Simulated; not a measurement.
**MnSb: exchange against strain, a fit and a prediction**

One exchange coupling of MnSb was computed for several values of isotropic strain. Fit a simple law to all rows but one, and predict the row left out.

Method: PBEsol; plane-wave spin-polarised DFT, collinear, PAW, exchange couplings from one run's states; PAW set soft_1.

The database entry behind the starting cell differs from later determinations by our own check (a about 0.5 % long), so it need not match the best structure at ambient conditions.

In doubt: couplings from runs with rigid moments are approximate, which bears on exchange couplings and what follows from them.

### 1. The starting structure

Symmetry: P6_3/mmc, No. 194, hexagonal system. Conventional cell: a = 4.150 Å, b = 4.150 Å, c = 5.780 Å, α = 90.00°, β = 90.00°, γ = 120.00°. Mn has 6 Sb at 2.80 Å and 2 Mn at 2.89 Å nearest. Sb has 6 Mn at 2.80 Å nearest. Farther neighbours are not listed.

### 2. The reference run

File input.yaml:

```yaml
crystal:
  lattice:
    - [4.15, 0.0, 0.0]
    - [-2.075, 3.5940054257, 0.0]
    - [0.0, 0.0, 5.78]
  atoms:
    - { symbol: Mn, position: [0.0, 0.0, 0.0], spin: 3.4 }
    - { symbol: Mn, position: [0.0, 0.0, 0.5], spin: 3.4 }
    - { symbol: Sb, position: [0.3333333333, 0.6666666667, 0.25] }
    - { symbol: Sb, position: [0.6666666667, 0.3333333333, 0.75] }
magnetization:
  spin_polarized: true
kpoints:
  mp_grid: { grid: [12, 12, 8] }
  band_path:
    path:
      - [0.0, 0.0, 0.0]
      - [0.5, 0.0, 0.0]
      - [0.3333333333, 0.3333333333, 0.0]
      - [0.0, 0.0, 0.0]
      - [0.0, 0.0, 0.5]
      - [0.5, 0.0, 0.5]
      - [0.3333333333, 0.3333333333, 0.5]
    npoints: 11
hamiltonian:
  xc: pbesol
  pseudopotentials: { kind: paw, paw: { folder: soft_1 }, xc_functional: pbe }
scf:
  occupations: { method: fermi_dirac, width: 0.1 }
  lower_state_search: "off"
output:
  write_bands: true
  eigenstates:
    nscf_kmesh: { grid: [12, 12, 8] }
    top_band: c60
    exchange_couplings: { magnetic: [{ species: Mn }], moments: rigid }
checkpoint:
  read: ground.run
```

Launch:

```sh
$ dft run input.yaml --threads 4 --pin off --max-ram 8192MiB --backend cpu --events-out ev --progress --plain --runs-dir out
```

Numbers of over 12 decimals in the logs are rounded to 6 here.

Output:

```text
[...]
k-point 0 ↑: bands = [... 26 lower, 9.4455, 9.4455, 10.1801, 10.1801, 11.5254, 12.4766, 12.4766, 14.2772, ... 7 higher]
  k-point 1 ↑: bands = [... 26 lower, 9.3934, 9.3934, 10.0939, 10.0939, 11.4462, 12.6122, 12.6122, 14.1039, ... 7 higher]
  k-point 2 ↑: bands = [... 26 lower, 9.2472, 9.2472, 9.9026, 9.9026, 11.2667, 12.9464, 12.9464, 13.1402, ... 7 higher]
  k-point 94 ↓: bands = [... 26 lower, 12.4963, 12.4963, 12.6839, 12.6839, 13.1261, 13.1261, 13.3809, 13.3809, ... 7 higher]
[key lines of the parts left out:]
SCF converged after 2 iterations
Magnetization: 6.6869 μB (33.3434 up, 26.6566 down)
Free energy (F): -20553.533421 eV
Fermi energy:    12.014188 eV
```

Elapsed: 49 s, on 4 threads of Arm Neoverse V1, shared host; peak memory 1.1 GiB; 3.2 min of CPU time.

The state is ferromagnetic, the couplings are taken by the formula for rigid moments, and E = −Σ J_ij e_i·e_j over ordered pairs of unit vectors. The series follows the Mn–Mn pairs at 2.89 Å that are the strongest in this run. The other runs scale the cell and the atoms with it by 1 + ε, without relaxing, and converge the same order anew.

### 3. The series

| strain ε (%) | J (meV) | mean-field temperature (K) | largest moment (μB) | cheapest rotation on the mesh | gap |
| --- | --- | --- | --- | --- | --- |
| -4 | 29.68 | 597 | 2.92 | negative | none |
| -2 | ? | ? | ? | ? | ? |
| -1 | 21.62 | 621 | 3.31 | not negative | none |
| 0 | 17.29 | 646 | 3.41 | not negative | none |
| +1 | 13.12 | 659 | 3.50 | not negative | none |
| +2 | 9.316 | 660 | 3.59 | not negative | none |
| +4 | 2.744 | 632 | 3.75 | not negative | none |

The cheapest rotation is the lowest energy of a small turn of the moments; a negative one marks a state that is not the lowest by its couplings. Wanted: J at strain ε = -2 %.

### 4. The fit

J is a net of several terms, and no law is assured; as a first guess try a power of the distance, |J| ∝ d^(−n), a straight line of ln|J| against ln(1 + ε): ln|J| = a + b ln(1 + ε), with n = −b.

| x = ln(1 + ε) | y = ln\|J\| | x − x̄ | y − ȳ | fit |
| --- | --- | --- | --- | --- |
| -0.04082 | 3.390 | -0.0438 | 0.869 | 3.758 |
| -0.01005 | 3.074 | -0.0131 | 0.552 | 2.890 |
| 0 | 2.850 | -0.00302 | 0.329 | 2.607 |
| 0.009950 | 2.574 | 0.00693 | 0.0526 | 2.326 |
| 0.01980 | 2.232 | 0.0168 | -0.290 | 2.048 |
| 0.03922 | 1.009 | 0.0362 | -1.51 | 1.501 |

With x̄ = 0.003017 and ȳ = 2.522, least squares gives b = Σ(x − x̄)(y − ȳ)/Σ(x − x̄)² = -28.20 and a = ȳ − b x̄ = 2.607. At x = -0.02020 the line gives y = 3.176, so J = 24.0 meV.

### 5. Outcome

```json
{"J predicted by the fit": "24.0 meV", "J of the withheld run": "25.7 meV", "mean-field temperature of the withheld run": "583 K", "largest moment of the withheld run": "3.19 μB", "its cheapest rotation and gap": "not negative, none"}
```

What this shows: The fit predicts 24.0 meV, and the withheld run gave 25.7 meV: a miss of 6.8 %. The line holds the rows used within 64 % of J, so this law does not describe the series. No exponent is read from so poor a fit. In 1 of the 7 runs the program gave no Tyablikov temperature (state not lowest). At +4 another pair is stronger than the one followed. Where the cheapest rotation is negative the state is not the lowest by its own couplings, or nearly so, and the mean-field temperature can be that of another order; the fit is made on J alone. At constrained moments the reference run gives 15.5 meV for these pairs.

Caveats: Leaving out the upper third of the empty bands moves the rigid couplings by up to 4.8 % in these runs, a measure of how firm the rows are. Computed site moments are counted inside spheres whose size follows the cell. Couplings at rigid moments can miss size and sign. Atoms were strained with the cell and not relaxed. Temperatures are mean-field values for classical spins, which lie above the model's own transition. Against total energies, these couplings put the other orders at 64 meV («antiferro q=(0,0,1/2) +−+−», self-consistent 42), 127 meV («antiferro q=(0,1/2,0) +−−+», self-consistent 98), 97 meV («antiferro +−», self-consistent 101) and 82 meV («antiferro q=(0,1/2,1/2) +−+−», self-consistent 107) a magnetic atom above «ferro ++» (free energies at a smearing of 0.1 eV; pairs out to 11.4 Å, the last 1 Å of which moves the sums by up to 0.61 meV; q in fractions of the reciprocal vectors of the smallest cell). The cell is a database entry; whether it is the phase that this substance takes at low temperature was not checked, so the results belong to this structure alone. The program's own search for lower states was off in the run that this rests on.

[Logs and program files are shortened in this print: banners, set-up blocks, solver, clock and traceback lines can be left out without a mark of their own.]

[Logs are printed without paths, hosts, clocks, repeated set-up lines and the standing remarks that a program may print on its own settings, such as how far it seeks lower states.]

[Hosts, paths, dates, database ids (printed as entryN), source tags and the programs' standing remarks are cut or masked in the printed files.]

[Where a cell is said to come from a database of computed structures, the database is the Materials Project.]
